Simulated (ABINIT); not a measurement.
**BN (R3m): a self-consistent loop beyond G0W0, cycle by cycle**

Wanted: G0W0 and self-consistent gaps of BN (R3m), with the cost of the cycles.

Program: ABINIT 10.8.3. Level of theory: LDA and many-body steps on it, plane waves. Results are calculated unless marked as measured.

This is a report of a sequence of runs, with most program output left out.

### 1. Starting point

The structure is trigonal, space group R3m (No. 160). The conventional cell has a = 2.502 Å, b = 2.502 Å, c = 10.119 Å, α = 90.00°, β = 90.00°, γ = 120.00°. Nearest to B lie 3 N at 1.44 Å. Nearest to N lie 3 B at 1.44 Å. Farther neighbours and most contacts between anions are not listed.

The cell and positions are those that the Materials Project relaxed with its own functionals (PBE, PBE+U or r2SCAN), kept fixed. This is not the form that BN usually takes at ambient conditions.

### 2. Empty states on the mesh, 6×6×6 mesh, 20 bands

This step: ABINIT 10.8.3; DFT, LDA, plane waves, norm-conserving pseudopotentials.

The sums over transitions need many empty states on a uniform mesh; this step solves for them.

Contents of run.abi:

```
acell 3*1.0 Angstrom
rprim 
  1.251121783212 0.722335498301 3.372934403305
  -1.251121783212 0.722335498301 3.372934403305
  -0.000000000000 -1.444670996678 3.372934403289
ntypat 2
znucl 5 7
natom 2
typat 1 2
xred 
  0.999671200000 0.999671200000 0.999671200000
  0.332761800000 0.332761800000 0.332761800000
pp_dirpath "pseudos"
pseudos "B.upf, N.upf"
ecut 36
ngkpt 6 6 6
nshiftk 1
shiftk 0 0 0
kptopt 1
chksymbreak 0
iscf -2
irdden 1
istwfk *1
nband 20
nbdbuf 4
tolwfr 1e-09
nstep 60
prtvol 0
indata_prefix "in"
outdata_prefix "out"
tmpdata_prefix "tmp"
```

The run is started by

```sh
> OMP_NUM_THREADS=1 mpirun -n 4 abinit run.abi > log
```

Elapsed: 4.9 s, on 4 MPI ranks of Arm Neoverse V2, shared host; peak memory 0.26 GiB.

Numbers from this step:

| Quantity | Value |
| --- | --- |
| gap | 4.132 eV |
| k of the valence top | -0.3333, 0.3333, 0 |
| k of the conduction bottom | 0.5, 0.5, 0 |
| least direct gap | 4.588 eV |
| k points computed | 32 |
| lowest point of the top converged band, above the valence top | 33.10 eV |

On this mesh the gap is 4.132 eV.

The density comes from a self-consistent run that is not shown.

### 3. Screening, 6×6×6 mesh, 16 bands, screening to 106.1 eV

The RPA dielectric matrix is built and inverted for each q.

This step: RPA screening on LDA, plane waves, norm-conserving pseudopotentials.

run.abi, as its differences from that of step 2:

```diff
@@ -20,10 +20,11 @@
 chksymbreak 0
-iscf -2
-irdden 1
 istwfk *1
-nband 20
-nbdbuf 4
-tolwfr 1e-09
-nstep 60
-prtvol 0
+occopt 1
+irdwfk 1
+optdriver 3
+nband 16
+ecuteps 3.9
+inclvkb 2
+awtr 1
+symchi 1
 indata_prefix "in"
```

Elapsed: 8.7 s, on 4 MPI ranks; peak memory 0.52 GiB; 35 s of CPU time.

Numbers from this step:

| Item | Value |
| --- | --- |
| ε∞ with local fields, on this mesh, along the program's q direction | 3.883 |
| the same without local fields | 4.202 |
| plasma frequency | 24.56 eV |
| plane waves in the screening matrix | 41 |

Local fields lower ε∞ by 8 %.

### 4. G0W0

The self-energy is evaluated for the states that the input lists, and the levels follow from it, in one-shot runs by the linearised quasiparticle equation.

This step: G0W0 on LDA, plane waves, norm-conserving pseudopotentials.

run.abi, as its differences from that of step 3:

```diff
@@ -23,8 +23,19 @@
 irdwfk 1
-optdriver 3
+optdriver 4
 nband 16
+gwcalctyp 0
+ecutsigx 36
+symsigma 1
+nkptgw 3
+kptgw 
+  -0.3333333333 0.3333333333 0.0000000000
+  0.5000000000 0.5000000000 0.0000000000
+  0.0000000000 0.0000000000 0.0000000000
+bdgw 
+  3 6
+  3 6
+  3 7
 ecuteps 3.9
-inclvkb 2
-awtr 1
-symchi 1
+irdscr 1
+ppmodel 1
 indata_prefix "in"
```

Run time: 3.6 s. Hardware: 4 MPI ranks; peak memory 0.41 GiB; 14 s of CPU time.

Numbers from this step:

| Property | Result |
| --- | --- |
| G0W0 gap on the points computed | 5.793 eV |
| starting gap on the mesh | 4.132 eV |
| k of the valence top | -0.3333, 0.3333, 0 |
| k of the conduction bottom | 0.5, 0.5, 0 |
| Z at the valence top | 0.808 |
| Z at the conduction bottom | 0.838 |
| least direct G0W0 gap on the computed points | 6.340 eV |

The gap on the mesh goes from 4.13 eV to 5.79 eV, a correction of +1.66 eV.

### 5. evGW0, cycle 1

This step: evGW0 on LDA, plane waves, norm-conserving pseudopotentials.

Contents of run.abi:

```
acell 3*1.0 Angstrom
rprim 
  1.251121783212 0.722335498301 3.372934403305
  -1.251121783212 0.722335498301 3.372934403305
  -0.000000000000 -1.444670996678 3.372934403289
ntypat 2
znucl 5 7
natom 2
typat 1 2
xred 
  0.999671200000 0.999671200000 0.999671200000
  0.332761800000 0.332761800000 0.332761800000
pp_dirpath "pseudos"
pseudos "B.upf, N.upf"
ecut 36
ngkpt 6 6 6
nshiftk 1
shiftk 0 0 0
kptopt 1
chksymbreak 0
istwfk *1
occopt 1
irdwfk 1
optdriver 4
nband 16
gwcalctyp 10
ecutsigx 36
symsigma 1
nkptgw 32
kptgw 
  0.0000000000 0.0000000000 0.0000000000
  0.1666666667 0.0000000000 0.0000000000
  0.3333333333 0.0000000000 0.0000000000
  0.5000000000 0.0000000000 0.0000000000
  0.1666666667 0.1666666667 0.0000000000
  0.3333333333 0.1666666667 0.0000000000
  0.5000000000 0.1666666667 0.0000000000
  -0.3333333333 0.1666666667 0.0000000000
  -0.1666666667 0.1666666667 0.0000000000
  0.3333333333 0.3333333333 0.0000000000
  0.5000000000 0.3333333333 0.0000000000
  -0.3333333333 0.3333333333 0.0000000000
  0.5000000000 0.5000000000 0.0000000000
  0.1666666667 0.1666666667 0.1666666667
  0.3333333333 0.1666666667 0.1666666667
  0.5000000000 0.1666666667 0.1666666667
  -0.3333333333 0.1666666667 0.1666666667
  -0.1666666667 0.1666666667 0.1666666667
  0.3333333333 0.3333333333 0.1666666667
  0.5000000000 0.3333333333 0.1666666667
  -0.3333333333 0.3333333333 0.1666666667
  -0.1666666667 0.3333333333 0.1666666667
  0.5000000000 0.5000000000 0.1666666667
  -0.3333333333 0.5000000000 0.1666666667
  -0.1666666667 0.5000000000 0.1666666667
  -0.3333333333 -0.3333333333 0.1666666667
  0.3333333333 0.3333333333 0.3333333333
  0.5000000000 0.3333333333 0.3333333333
  -0.3333333333 0.3333333333 0.3333333333
  0.5000000000 0.5000000000 0.3333333333
  -0.3333333333 0.5000000000 0.3333333333
  0.5000000000 0.5000000000 0.5000000000
bdgw 
  1 8
  1 8
  1 8
  1 8
  1 8
  1 8
  1 8
  1 8
  1 8
  1 8
  1 8
  1 8
  1 8
  1 8
  1 8
  1 8
  1 8
  1 8
  1 8
  1 8
  1 8
  1 8
  1 8
  1 8
  1 8
  1 8
  1 8
  1 8
  1 8
  1 8
  1 8
  1 8
ecuteps 3.9
irdscr 1
ppmodel 1
indata_prefix "in"
outdata_prefix "out"
tmpdata_prefix "tmp"
```

Wall time 50 s (4 MPI ranks); peak memory 1.5 GiB.

This step gave:

* quasiparticle gap on the mesh: 6.126 eV
* gap of the density functional on the mesh: 4.132 eV
* k of the valence top: -0.3333, 0.3333, 0
* k of the conduction bottom: 0.5, 0.5, 0
* Z at the valence top: 0.808
* Z at the conduction bottom: 0.838
* least direct quasiparticle gap on the computed points: 6.706 eV

Against G0W0 in ABINIT (6×6×6 mesh, 16 bands, screening to 106.1 eV, Godby-Needs plasmon pole), the gap moves by +0.333 eV. This first cycle still uses the starting levels; it takes the full correction, at all points of the mesh, and its linearised value is 5.793 eV.

### 6. evGW0, cycle 2

The corrected levels of the last cycle go back in.

run.abi, as its differences from that of step 5:

```diff
@@ -98,2 +98,3 @@
 ppmodel 1
+irdqps 1
 indata_prefix "in"
```

It took 50 s on 4 MPI ranks; peak memory 1.5 GiB; 3.4 min of CPU time.

Numbers from this step:

```yaml
quasiparticle_gap_on_the_mesh: 6.030 eV
gap_of_the_density_functional_on_the_mesh: 4.132 eV
k_of_the_valence_top: -0.3333, 0.3333, 0
k_of_the_conduction_bottom: 0.5, 0.5, 0
least_direct_quasiparticle_gap_on_the_computed_points: 6.597 eV
```

Against the cycle before, the gap moves by −0.096 eV.

### 7. evGW0, cycle 3

run.abi is that of step 6.

Wall time 50 s (4 MPI ranks); peak memory 1.5 GiB; 3.4 min of CPU time.

Numbers from this step:

* quasiparticle gap on the mesh: 6.029 eV
* gap of the density functional on the mesh: 4.132 eV
* k of the valence top: -0.3333, 0.3333, 0
* k of the conduction bottom: 0.5, 0.5, 0
* least direct quasiparticle gap on the computed points: 6.597 eV

Against the cycle before, the gap moves by −0.001 eV.

### 8. Screening, 6×6×6 mesh, 16 bands, screening to 106.1 eV

This step: RPA screening on LDA, plane waves, norm-conserving pseudopotentials.

Contents of run.abi:

```
acell 3*1.0 Angstrom
rprim 
  1.251121783212 0.722335498301 3.372934403305
  -1.251121783212 0.722335498301 3.372934403305
  -0.000000000000 -1.444670996678 3.372934403289
ntypat 2
znucl 5 7
natom 2
typat 1 2
xred 
  0.999671200000 0.999671200000 0.999671200000
  0.332761800000 0.332761800000 0.332761800000
pp_dirpath "pseudos"
pseudos "B.upf, N.upf"
ecut 36
ngkpt 6 6 6
nshiftk 1
shiftk 0 0 0
kptopt 1
chksymbreak 0
istwfk *1
occopt 1
irdwfk 1
optdriver 3
nband 16
ecuteps 3.9
inclvkb 2
awtr 1
symchi 1
gwcalctyp 10
mbpt_sciss 2.452 eV
nqptdm 1
qptdm 
  0 0 0
indata_prefix "in"
outdata_prefix "out"
tmpdata_prefix "tmp"
```

It took 1.8 s on 4 MPI ranks; peak memory 0.13 GiB; 6.8 s of CPU time.

Numbers from this step:

```
ε∞ with local fields, on this mesh, along the program's q direction : 3.253
the same without local fields                                       : 3.479
plasma frequency                                                    : 24.56 eV
plane waves in the screening matrix                                 : 41
```

This screening uses the functional's bands under a rigid shift, the mean opening of the cycle before.

### 9. Screening, 6×6×6 mesh, 16 bands, screening to 106.1 eV

This step: RPA screening on LDA from quasiparticle energies, plane waves, norm-conserving pseudopotentials.

run.abi, as its differences from that of step 8:

```diff
@@ -29,7 +29,37 @@
 symchi 1
+irdqps 1
 gwcalctyp 10
-mbpt_sciss 2.452 eV
-nqptdm 1
+nqptdm 31
 qptdm 
-  0 0 0
+  0.1666666667 0.0000000000 0.0000000000
+  0.3333333333 0.0000000000 0.0000000000
+  0.5000000000 0.0000000000 0.0000000000
+  0.1666666667 0.1666666667 0.0000000000
+  0.3333333333 0.1666666667 0.0000000000
+  0.5000000000 0.1666666667 0.0000000000
+  -0.3333333333 0.1666666667 0.0000000000
+  -0.1666666667 0.1666666667 0.0000000000
+  0.3333333333 0.3333333333 0.0000000000
+  0.5000000000 0.3333333333 0.0000000000
+  -0.3333333333 0.3333333333 0.0000000000
+  0.5000000000 0.5000000000 0.0000000000
+  0.1666666667 0.1666666667 0.1666666667
+  0.3333333333 0.1666666667 0.1666666667
+  0.5000000000 0.1666666667 0.1666666667
+  -0.3333333333 0.1666666667 0.1666666667
+  -0.1666666667 0.1666666667 0.1666666667
+  0.3333333333 0.3333333333 0.1666666667
+  0.5000000000 0.3333333333 0.1666666667
+  -0.3333333333 0.3333333333 0.1666666667
+  -0.1666666667 0.3333333333 0.1666666667
+  0.5000000000 0.5000000000 0.1666666667
+  -0.3333333333 0.5000000000 0.1666666667
+  -0.1666666667 0.5000000000 0.1666666667
+  -0.3333333333 -0.3333333333 0.1666666667
+  0.3333333333 0.3333333333 0.3333333333
+  0.5000000000 0.3333333333 0.3333333333
+  -0.3333333333 0.3333333333 0.3333333333
+  0.5000000000 0.5000000000 0.3333333333
+  -0.3333333333 0.5000000000 0.3333333333
+  0.5000000000 0.5000000000 0.5000000000
 indata_prefix "in"
```

Contents of mrgscr.stdin:

```
2
merged
q0_SCR
out_SCR
1
```

The run is started by

```sh
> OMP_NUM_THREADS=1 mpirun -n 4 abinit run.abi > log; mrgscr < mrgscr.stdin
```

Wall time 8.7 s (4 MPI ranks); peak memory 0.51 GiB.

This step gave:

```yaml
plasma_frequency: 24.56 eV
plane_waves_in_the_screening_matrix: 41
```

This screening reads the quasiparticle levels of the cycle before.

### 10. evGW, cycle 1

This step: evGW on LDA, plane waves, norm-conserving pseudopotentials.

run.abi, as its differences from that of step 9:

```diff
@@ -23,12 +23,10 @@
 irdwfk 1
-optdriver 3
+optdriver 4
 nband 16
-ecuteps 3.9
-inclvkb 2
-awtr 1
-symchi 1
-irdqps 1
 gwcalctyp 10
-nqptdm 31
-qptdm 
+ecutsigx 36
+symsigma 1
+nkptgw 32
+kptgw 
+  0.0000000000 0.0000000000 0.0000000000
   0.1666666667 0.0000000000 0.0000000000
@@ -64,2 +62,39 @@
   0.5000000000 0.5000000000 0.5000000000
+bdgw 
+  1 8
+  1 8
+  1 8
+  1 8
+  1 8
+  1 8
+  1 8
+  1 8
+  1 8
+  1 8
+  1 8
+  1 8
+  1 8
+  1 8
+  1 8
+  1 8
+  1 8
+  1 8
+  1 8
+  1 8
+  1 8
+  1 8
+  1 8
+  1 8
+  1 8
+  1 8
+  1 8
+  1 8
+  1 8
+  1 8
+  1 8
+  1 8
+ecuteps 3.9
+irdscr 1
+ppmodel 1
+irdqps 1
 indata_prefix "in"
```

The run is started by

```sh
> OMP_NUM_THREADS=1 mpirun -n 4 abinit run.abi > log
```

Wall time 51 s (4 MPI ranks); peak memory 1.5 GiB.

This step gave:

* quasiparticle gap on the mesh: 6.49 eV
* gap of the density functional on the mesh: 4.132 eV
* k of the valence top: -0.3333, 0.3333, 0
* k of the conduction bottom: 0.5, 0.5, 0
* least direct quasiparticle gap on the computed points: 7.087 eV

Against G0W0 in ABINIT (6×6×6 mesh, 16 bands, screening to 106.1 eV, Godby-Needs plasmon pole), the gap moves by +0.697 eV.

### 11. Screening, 6×6×6 mesh, 16 bands, screening to 106.1 eV

This step: RPA screening on LDA, plane waves, norm-conserving pseudopotentials.

Contents of run.abi:

```
acell 3*1.0 Angstrom
rprim 
  1.251121783212 0.722335498301 3.372934403305
  -1.251121783212 0.722335498301 3.372934403305
  -0.000000000000 -1.444670996678 3.372934403289
ntypat 2
znucl 5 7
natom 2
typat 1 2
xred 
  0.999671200000 0.999671200000 0.999671200000
  0.332761800000 0.332761800000 0.332761800000
pp_dirpath "pseudos"
pseudos "B.upf, N.upf"
ecut 36
ngkpt 6 6 6
nshiftk 1
shiftk 0 0 0
kptopt 1
chksymbreak 0
istwfk *1
occopt 1
irdwfk 1
optdriver 3
nband 16
ecuteps 3.9
inclvkb 2
awtr 1
symchi 1
gwcalctyp 10
mbpt_sciss 2.994 eV
nqptdm 1
qptdm 
  0 0 0
indata_prefix "in"
outdata_prefix "out"
tmpdata_prefix "tmp"
```

Elapsed: 1.8 s, on 4 MPI ranks; peak memory 0.13 GiB; 6.9 s of CPU time.

This step gave:

```yaml
eps_infinity_with_local_fields_on_this_mesh_along_the_program_s_q_direction: 3.154
the_same_without_local_fields: 3.366
plasma_frequency: 24.56 eV
plane_waves_in_the_screening_matrix: 41
```

This screening uses the functional's bands under a rigid shift, the mean opening of the cycle before.

### 12. Screening, 6×6×6 mesh, 16 bands, screening to 106.1 eV

This step: RPA screening on LDA from quasiparticle energies, plane waves, norm-conserving pseudopotentials.

run.abi, as its differences from that of step 11:

```diff
@@ -29,7 +29,37 @@
 symchi 1
+irdqps 1
 gwcalctyp 10
-mbpt_sciss 2.994 eV
-nqptdm 1
+nqptdm 31
 qptdm 
-  0 0 0
+  0.1666666667 0.0000000000 0.0000000000
+  0.3333333333 0.0000000000 0.0000000000
+  0.5000000000 0.0000000000 0.0000000000
+  0.1666666667 0.1666666667 0.0000000000
+  0.3333333333 0.1666666667 0.0000000000
+  0.5000000000 0.1666666667 0.0000000000
+  -0.3333333333 0.1666666667 0.0000000000
+  -0.1666666667 0.1666666667 0.0000000000
+  0.3333333333 0.3333333333 0.0000000000
+  0.5000000000 0.3333333333 0.0000000000
+  -0.3333333333 0.3333333333 0.0000000000
+  0.5000000000 0.5000000000 0.0000000000
+  0.1666666667 0.1666666667 0.1666666667
+  0.3333333333 0.1666666667 0.1666666667
+  0.5000000000 0.1666666667 0.1666666667
+  -0.3333333333 0.1666666667 0.1666666667
+  -0.1666666667 0.1666666667 0.1666666667
+  0.3333333333 0.3333333333 0.1666666667
+  0.5000000000 0.3333333333 0.1666666667
+  -0.3333333333 0.3333333333 0.1666666667
+  -0.1666666667 0.3333333333 0.1666666667
+  0.5000000000 0.5000000000 0.1666666667
+  -0.3333333333 0.5000000000 0.1666666667
+  -0.1666666667 0.5000000000 0.1666666667
+  -0.3333333333 -0.3333333333 0.1666666667
+  0.3333333333 0.3333333333 0.3333333333
+  0.5000000000 0.3333333333 0.3333333333
+  -0.3333333333 0.3333333333 0.3333333333
+  0.5000000000 0.5000000000 0.3333333333
+  -0.3333333333 0.5000000000 0.3333333333
+  0.5000000000 0.5000000000 0.5000000000
 indata_prefix "in"
```

mrgscr.stdin is that of step 9.

The run is started by

```sh
> OMP_NUM_THREADS=1 mpirun -n 4 abinit run.abi > log; mrgscr < mrgscr.stdin
```

Elapsed: 8.8 s, on 4 MPI ranks; peak memory 0.51 GiB.

Numbers from this step:

| Property | Result |
| --- | --- |
| plasma frequency | 24.56 eV |
| plane waves in the screening matrix | 41 |

This screening reads the quasiparticle levels of the cycle before.

### 13. evGW, cycle 2

This step: evGW on LDA, plane waves, norm-conserving pseudopotentials.

run.abi, as its differences from that of step 12:

```diff
@@ -23,12 +23,10 @@
 irdwfk 1
-optdriver 3
+optdriver 4
 nband 16
-ecuteps 3.9
-inclvkb 2
-awtr 1
-symchi 1
-irdqps 1
 gwcalctyp 10
-nqptdm 31
-qptdm 
+ecutsigx 36
+symsigma 1
+nkptgw 32
+kptgw 
+  0.0000000000 0.0000000000 0.0000000000
   0.1666666667 0.0000000000 0.0000000000
@@ -64,2 +62,39 @@
   0.5000000000 0.5000000000 0.5000000000
+bdgw 
+  1 8
+  1 8
+  1 8
+  1 8
+  1 8
+  1 8
+  1 8
+  1 8
+  1 8
+  1 8
+  1 8
+  1 8
+  1 8
+  1 8
+  1 8
+  1 8
+  1 8
+  1 8
+  1 8
+  1 8
+  1 8
+  1 8
+  1 8
+  1 8
+  1 8
+  1 8
+  1 8
+  1 8
+  1 8
+  1 8
+  1 8
+  1 8
+ecuteps 3.9
+irdscr 1
+ppmodel 1
+irdqps 1
 indata_prefix "in"
```

The run is started by

```sh
> OMP_NUM_THREADS=1 mpirun -n 4 abinit run.abi > log
```

Elapsed: 50 s, on 4 MPI ranks; peak memory 1.5 GiB.

This step gave:

```yaml
quasiparticle_gap_on_the_mesh: 6.560 eV
gap_of_the_density_functional_on_the_mesh: 4.132 eV
k_of_the_valence_top: -0.3333, 0.3333, 0
k_of_the_conduction_bottom: 0.5, 0.5, 0
least_direct_quasiparticle_gap_on_the_computed_points: 7.16 eV
```

Against the cycle before, the gap moves by +0.070 eV.

(Continued in part 2 of 2.)

[Paths, hosts, dates, memory and timing lines, banners, echoed tables and standing remarks are left out of the program output.]

[Logs are printed without paths, hosts, clocks, repeated set-up lines and the standing remarks that a program may print on its own settings, such as how far it seeks lower states.]

[Runs of the session that timed out or met a known fault of the program may be left out.]

[Hosts, paths, dates, database ids (printed as entryN), source tags and the programs' standing remarks are cut or masked in the printed files.]

[G0W0 gaps are taken among the corrected bands and points alone; a level outside them can change the order at an edge.]

[Where the unnamed code stands beside ABINIT at settings called matched, ABINIT's density can come from a denser mesh and the files from another edition; pairs whose starting gaps differed by over 0.03 eV were left out, so agreement reads better than it is.]
